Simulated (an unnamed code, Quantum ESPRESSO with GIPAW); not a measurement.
## Solid-state NMR of Na3PS4 by GIPAW

Wanted: NMR shieldings and quadrupolar couplings for each site of Na3PS4.

Program: Quantum ESPRESSO with GIPAW 8.0dev (patched build). Level of theory: DFT, PBEsol, plane-wave PAW (pslibrary 1.0.0 recipes), scalar-relativistic, GIPAW; a patched development version of the program. Results are calculated unless marked as measured.

## Step 1: The structure

It takes space group I-43m (No. 217, cubic). The conventional cell has a = 6.947 Å, b = 6.947 Å, c = 6.947 Å, α = 90.00°, β = 90.00°, γ = 90.00°. S has 1 P at 2.07 Å and 6 Na at 2.84 to 3.44 Å nearest. P has 4 S at 2.07 Å and 6 Na at 3.47 Å nearest. Na has 8 S at 2.84 to 3.44 Å and 2 P at 3.47 Å and 4 Na at 3.47 Å nearest. Farther neighbours and most contacts between anions are not listed.

The cell is a computed entry of the Materials Project; it need not be the form that is stable at ambient conditions.

This structure had its atoms relaxed beforehand (DFT, PBEsol, plane-wave PAW, default files (PAW set soft_2), scalar-relativistic, the unnamed code), starting from the database entry, since shieldings follow bond lengths closely.

## Step 2: The SCF step

GIPAW is a response on top of the ground state, so the wavefunctions come first. Their errors pass straight into the induced current, hence the tight threshold. No empty states are asked for: the response is solved without them. The mesh has a spacing of 0.22 Å⁻¹ at most. The PAW files were made with ld1.x from the pslibrary 1.0.0 recipes, with GIPAW reconstruction switched on.

Input file scf.in:

```
&control
  calculation = 'scf'
  prefix = 'x'
  outdir = './tmp/'
  pseudo_dir = './'
/
&system
  ibrav = 0
  nat = 8
  ntyp = 3
  ecutwfc = 75
  ecutrho = 450
  nbnd = 28
/
&electrons
  conv_thr = 1.0d-10
  mixing_beta = 0.7
  electron_maxstep = 100
/
ATOMIC_SPECIES
  S 32.060 S.pbesol-n-kjpaw_psl.1.0.0-gipaw.UPF
  P 30.974 P.pbesol-n-kjpaw_psl.1.0.0-gipaw.UPF
  Na 22.990 Na.pbesol-spn-kjpaw_psl.1.0.0-gipaw.UPF
CELL_PARAMETERS angstrom
  -3.47333428 3.47333428 3.47333428
  3.47333428 -3.47333428 3.47333428
  3.47333428 3.47333428 -3.47333428
ATOMIC_POSITIONS crystal
  S 0.00000000 0.34332465 0.00000000
  S 0.00000000 0.00000000 0.34332465
  S 0.65667535 0.65667535 0.65667535
  S 0.34332465 0.00000000 0.00000000
  P 0.00000000 -0.00000000 -0.00000000
  Na 0.50000000 -0.00000000 0.50000000
  Na 0.50000000 0.50000000 -0.00000000
  Na -0.00000000 0.50000000 0.50000000
K_POINTS automatic
  6 6 6 0 0 0
```

Command:

```console
$ mpirun -np 4 pw.x -nk 4 -in scf.in > scf.out
```

Output:

```text
using ibrav=0 with symmetry is DISCOURAGED, use correct ibrav instead

     bravais-lattice index     =            0
     lattice parameter (alat)  =      11.3686  a.u.
     unit-cell volume          =    1131.0879 (a.u.)^3
     number of atoms/cell      =            8
     number of atomic types    =            3
     number of electrons       =        56.00
     number of Kohn-Sham states=           28
     kinetic-energy cutoff     =      75.0000  Ry
     charge density cutoff     =     450.0000  Ry
     scf convergence threshold =      1.0E-10
     mixing beta               =       0.7000
     number of iterations used =            8  plain     mixing
     Exchange-correlation= SLA-PW-PSX-PSC
                           (   1   4  10   8   0   0   0)
[...]
S                 6.00    32.06000     S ( 1.00)
     P                 5.00    30.97400     P ( 1.00)
     Na                9.00    22.99000     Na( 1.00)

     24 Sym. Ops. (no inversion) found
[...]
number of k points=    16
[...]
Dense  grid:   182473 G-vectors     FFT dimensions: (  80,  80,  80)

     Smooth grid:    98937 G-vectors     FFT dimensions: (  64,  64,  64)

     Initial potential from superposition of free atoms

     starting charge      55.9804, renormalised to      56.0000
     Starting wfcs are   35 randomized atomic wfcs

     Self-consistent Calculation

     iteration #  1     ecut=    75.00 Ry     beta= 0.70
     Davidson diagonalization with overlap
     ethr =  1.00E-02,  avg # of iterations =  2.0

     Threshold (ethr) on eigenvalues was too large:
     Diagonalizing with lowered threshold

     Davidson diagonalization with overlap
     ethr =  6.48E-04,  avg # of iterations =  4.0

     total energy              =    -640.11444177 Ry
     estimated scf accuracy    <       0.28340635 Ry

     iteration #  2     ecut=    75.00 Ry     beta= 0.70
     Davidson diagonalization with overlap
     ethr =  5.06E-04,  avg # of iterations =  4.0

     total energy              =    -640.19486678 Ry
     estimated scf accuracy    <       0.13240824 Ry

     iteration #  3     ecut=    75.00 Ry     beta= 0.70
[...]
total energy              =    -640.22017346 Ry
     estimated scf accuracy    <       0.00473870 Ry

[...]
total energy              =    -640.22324897 Ry
[...]
iteration # 16     ecut=    75.00 Ry     beta= 0.70
     Davidson diagonalization with overlap
     ethr =  6.51E-13,  avg # of iterations =  1.1

     total energy              =    -640.22324897 Ry
     estimated scf accuracy    <          1.0E-09 Ry

     iteration # 17     ecut=    75.00 Ry     beta= 0.70
     Davidson diagonalization with overlap
     ethr =  6.51E-13,  avg # of iterations =  3.0

     End of self-consistent calculation
     [one-electron energies left out]

!    total energy              =    -640.22324897 Ry
     total all-electron energy =     -4844.378451 Ry
     estimated scf accuracy    <          9.9E-11 Ry

     The total energy is the sum of the following terms:
     one-electron contribution =    -230.34015143 Ry
     hartree contribution      =     138.53912194 Ry
     xc contribution           =     -68.03596082 Ry
     ewald contribution        =    -217.31367314 Ry
     one-center paw contrib.   =    -263.07258553 Ry

     convergence has been achieved in  17 iterations
[...]
JOB DONE.
```

Elapsed: 83 s, on 4 MPI ranks of Intel Xeon Platinum 8488C (Sapphire Rapids), shared host; peak memory 1.5 GiB; 5.5 min of CPU time.

It converged in 17 cycles to an estimated accuracy of 1e-10 Ry, on 16 irreducible k-points.

## Step 3: Shieldings

A uniform field breaks periodicity, so gipaw.x applies it as a wave of small q and takes the limit. It solves for the first-order states, builds the induced current and gets the field at each nucleus by Biot–Savart; the PAW spheres add what the smooth waves miss near the nuclei. pawproj makes the reconstruction use the PAW data sets' own projectors.

Input file nmr.in:

```
&inputgipaw
  job = 'nmr'
  prefix = 'x'
  tmp_dir = './tmp/'
  restart_mode = 'from_scratch'
  verbosity = 'low'
  q_gipaw = 0.01
  spline_ps = .true.
  conv_threshold = 1.0d-14
  use_nmr_macroscopic_shape = .false.
  pawproj(1) = .true.
  pawproj(2) = .true.
  pawproj(3) = .true.
/
```

Command:

```console
$ mpirun -np 4 gipaw.x -in nmr.in > nmr.out
```

Output:

```text
[banner, memory and clock lines left out]
[a note of our patched build left out]

     Parallelizing q-star over 1 images

     IMPORTANT: XC functional enforced from input :
     Exchange-correlation= PBESOL
                           (   1   4  10   8   0   0   0)
     Any further DFT definition will be discarded
     Please, verify this is what you really want

[...]
alpha_pv=    101.3892 eV

     spline_ps is .false., expect some extrapolation errors

     q-space interpolation up to    90.00 Rydberg

     GIPAW job: nmr
     NMR macroscopic correction: no
[...]
Computing the magnetic susceptibility     isolve=0    ethr=  0.1000E-13
     Starting from scratch
     k-point #    1 of    16      pool #  1    cpu time:       3.0
[...]
End of magnetic susceptibility calculation

     f-sum rule (1st term):
           -50.3419          0.0000         -0.0000
             0.0000        -50.3419         -0.0000
            -0.0000         -0.0000        -50.3419

     f-sum rule (2nd term):
            -1.6700          0.0000         -0.0000
            -0.0000         -1.6700         -0.0000
            -0.0000         -0.0000         -1.6700

     f-sum rule (should be   -52.0064):
           -52.0119          0.0000         -0.0000
             0.0000        -52.0119         -0.0000
            -0.0000         -0.0000        -52.0119

[... susceptibilities left out ...]
     Contributions to the NMR chemical shifts: -------------------------------

     Macroscopic shape contribution in ppm:                    0.00
             0.0000          0.0000          0.0000
             0.0000          0.0000          0.0000
             0.0000          0.0000          0.0000

     Core contribution in ppm:

     Atom  1  S   pos: (  0.198219 -0.198219  0.198219)  core sigma:         978.84
     Atom  2  S   pos: (  0.198219  0.198219 -0.198219)  core sigma:         978.84
     Atom  3  S   pos: (  0.379132  0.379132  0.379132)  core sigma:         978.84
     Atom  4  S   pos: ( -0.198219  0.198219  0.198219)  core sigma:         978.84
     Atom  5  P   pos: ( -0.000000  0.000000  0.000000)  core sigma:         907.87
     Atom  6  Na  pos: (  0.000000  0.577350  0.000000)  core sigma:         376.66
     Atom  7  Na  pos: (  0.000000  0.000000  0.577350)  core sigma:         376.66
     Atom  8  Na  pos: (  0.577350  0.000000  0.000000)  core sigma:         376.66

     Bare contribution in ppm:

     Atom  1  S   pos: (  0.198219 -0.198219  0.198219)  bare sigma:           0.53
[...]
Atom  2  S   pos: (  0.198219  0.198219 -0.198219)  bare sigma:           0.53
[...]
Atom  3  S   pos: (  0.379132  0.379132  0.379132)  bare sigma:           0.53
[...]
Atom  4  S   pos: ( -0.198219  0.198219  0.198219)  bare sigma:           0.53
[...]
Atom  5  P   pos: ( -0.000000  0.000000  0.000000)  bare sigma:         -40.01
[...]
Atom  6  Na  pos: (  0.000000  0.577350  0.000000)  bare sigma:         126.14
[...]
Atom  7  Na  pos: (  0.000000  0.000000  0.577350)  bare sigma:         126.14
[...]
Atom  8  Na  pos: (  0.577350  0.000000  0.000000)  bare sigma:         126.14
[...]
Diamagnetic contribution in ppm:

     Atom  1  S   pos: (  0.198219 -0.198219  0.198219)  dia sigma:          -5.49
[...]
Atom  2  S   pos: (  0.198219  0.198219 -0.198219)  dia sigma:          -5.49
[...]
Atom  3  S   pos: (  0.379132  0.379132  0.379132)  dia sigma:          -5.49
[...]
Atom  4  S   pos: ( -0.198219  0.198219  0.198219)  dia sigma:          -5.49
[...]
Atom  5  P   pos: ( -0.000000  0.000000  0.000000)  dia sigma:          -2.63
[...]
Atom  6  Na  pos: (  0.000000  0.577350  0.000000)  dia sigma:         108.05
[...]
Atom  7  Na  pos: (  0.000000  0.000000  0.577350)  dia sigma:         108.05
[...]
Atom  8  Na  pos: (  0.577350  0.000000  0.000000)  dia sigma:         108.05
[...]
Paramagnetic contribution in ppm:

     Atom  1  S   pos: (  0.198219 -0.198219  0.198219)  para sigma:        -880.59
[...]
Atom  2  S   pos: (  0.198219  0.198219 -0.198219)  para sigma:        -880.59
[...]
Atom  3  S   pos: (  0.379132  0.379132  0.379132)  para sigma:        -880.59
[...]
Atom  4  S   pos: ( -0.198219  0.198219  0.198219)  para sigma:        -880.59
[...]
Atom  5  P   pos: ( -0.000000  0.000000  0.000000)  para sigma:        -780.58
[...]
Atom  6  Na  pos: (  0.000000  0.577350  0.000000)  para sigma:         594.26
[...]
Atom  7  Na  pos: (  0.000000  0.000000  0.577350)  para sigma:         594.26
[...]
Atom  8  Na  pos: (  0.577350  0.000000  0.000000)  para sigma:         594.26
[...]
Paramagnetic US occ-occ contribution in ppm:

     Atom  1  S   pos: (  0.198219 -0.198219  0.198219)  para_oo sigma:          -3.18
[...]
Atom  2  S   pos: (  0.198219  0.198219 -0.198219)  para_oo sigma:          -3.18
[...]
Atom  3  S   pos: (  0.379132  0.379132  0.379132)  para_oo sigma:          -3.18
[...]
Atom  4  S   pos: ( -0.198219  0.198219  0.198219)  para_oo sigma:          -3.18
[...]
Atom  5  P   pos: ( -0.000000  0.000000  0.000000)  para_oo sigma:          -3.02
[...]
Atom  6  Na  pos: (  0.000000  0.577350  0.000000)  para_oo sigma:          -1.92
[...]
Atom  7  Na  pos: (  0.000000  0.000000  0.577350)  para_oo sigma:          -1.92
[...]
Atom  8  Na  pos: (  0.577350  0.000000  0.000000)  para_oo sigma:          -1.92
[...]
Paramagnetic US L_R Q_R contribution in ppm:

     Atom  1  S   pos: (  0.198219 -0.198219  0.198219)  para_lq sigma:         132.38
[...]
Atom  2  S   pos: (  0.198219  0.198219 -0.198219)  para_lq sigma:         132.38
[...]
Atom  3  S   pos: (  0.379132  0.379132  0.379132)  para_lq sigma:         132.38
[...]
Atom  4  S   pos: ( -0.198219  0.198219  0.198219)  para_lq sigma:         132.38
[...]
Atom  5  P   pos: ( -0.000000  0.000000  0.000000)  para_lq sigma:          72.09
[...]
Atom  6  Na  pos: (  0.000000  0.577350  0.000000)  para_lq sigma:        -659.66
[...]
Atom  7  Na  pos: (  0.000000  0.000000  0.577350)  para_lq sigma:        -659.66
[...]
Atom  8  Na  pos: (  0.577350  0.000000  0.000000)  para_lq sigma:        -659.66
[...]
Total NMR chemical shifts in ppm: ---------------------------------------
     (adopting the Simpson convention for anisotropy and asymmetry)-----------

     Atom  1  S   pos: (  0.198219 -0.198219  0.198219)  Total sigma:         222.49
           222.4923       -179.6862        179.6862
          -179.6862        222.4923       -179.6862
           179.6862       -179.6862        222.4923

     S       1    anisotropy:    539.06    eta:    0.0000
[...]
Atom  2  S   pos: (  0.198219  0.198219 -0.198219)  Total sigma:         222.49
[... its tensor is left out ...]
     Atom  3  S   pos: (  0.379132  0.379132  0.379132)  Total sigma:         222.49
[... its tensor is left out ...]
     Atom  4  S   pos: ( -0.198219  0.198219  0.198219)  Total sigma:         222.49
[... its tensor is left out ...]
     Atom  5  P   pos: ( -0.000000  0.000000  0.000000)  Total sigma:         153.72
           153.7191          0.0000          0.0000
             0.0000        153.7191          0.0000
             0.0000         -0.0000        153.7191

     P       5    anisotropy:     -0.00    eta:    0.0000
[...]
Atom  6  Na  pos: (  0.000000  0.577350  0.000000)  Total sigma:         543.53
           545.1777          0.0000          0.0000
             0.0000        540.2295          0.0000
             0.0000          0.0000        545.1777

     Na      6    anisotropy:     -4.95    eta:    0.0000
[...]
Atom  7  Na  pos: (  0.000000  0.000000  0.577350)  Total sigma:         543.53
[... its tensor is left out ...]
     Atom  8  Na  pos: (  0.577350  0.000000  0.000000)  Total sigma:         543.53
[... its tensor is left out ...]
```

It took 16 min on 4 MPI ranks; peak memory 0.79 GiB.

The f-sum rule is met to 0.0055 of 52.0 (0.01 %). Converged shieldings require that this miss be small, but a small miss does not prove them.

From the symmetric part of each tensor, with principal values σ11 ≤ σ22 ≤ σ33: σ_iso is their mean, the span is σ33 − σ11 and the skew 3(σ_iso − σ22)/span. (gipaw.x prints an anisotropy in another convention.)

```tsv
site	atom no.	atoms in cell	σ_iso (ppm)	span (ppm)	skew
S	1	4	222.5	539.1	1.00
P	5	1	153.7	0.0	-
Na	6	3	543.5	4.9	-1.00
```

The macroscopic shape term is switched off. For a spherical sample the valence susceptibility of this run would add about 7 ppm to every site, a rough estimate, since the susceptibility converges slowly and lacks part of the PAW terms. Differences within the crystal don't depend on it, but shieldings of different compounds can't be compared to better than a few ppm without it.

P sits on cubic site symmetry, where the tensor must be isotropic. An axis of order three or more runs through S and Na, so two principal values coincide and the skew is ±1. In this run the largest span is that of S (site symmetry 3m), with principal values 42.8, 42.8 and 581.9 ppm. On S the most shielded direction lies along its short bond to P: a field along the bond can't mix the bonding orbital with those across it, so the paramagnetic term is smallest there.

How the isotropic values are made up (ppm). The core part is that of the free atom's core; bare is the current of the smooth valence states; the last two are what the PAW spheres add to the diamagnetic and the paramagnetic current:

```tsv
site	core	bare	reconstruction, dia	reconstruction, para
S	978.8	0.5	-5.5	-751.4
P	907.9	-40.0	-2.6	-711.5
Na	376.7	126.1	108.1	-67.3
```

(Part 1 of 2 ends here.)

[Banner, clock, file and message-heading lines were taken out of the pw.x and gipaw.x logs.]

[Logs are printed without paths, hosts, clocks, repeated set-up lines and the standing remarks that a program may print on its own settings, such as how far it seeks lower states.]

[Hosts, paths, dates, database ids (printed as entryN), source tags and the programs' standing remarks are cut or masked in the printed files.]

[Where no reference line passes its bar on scatter, no shift is given, so a measured shift of this compound may stand uncompared.]
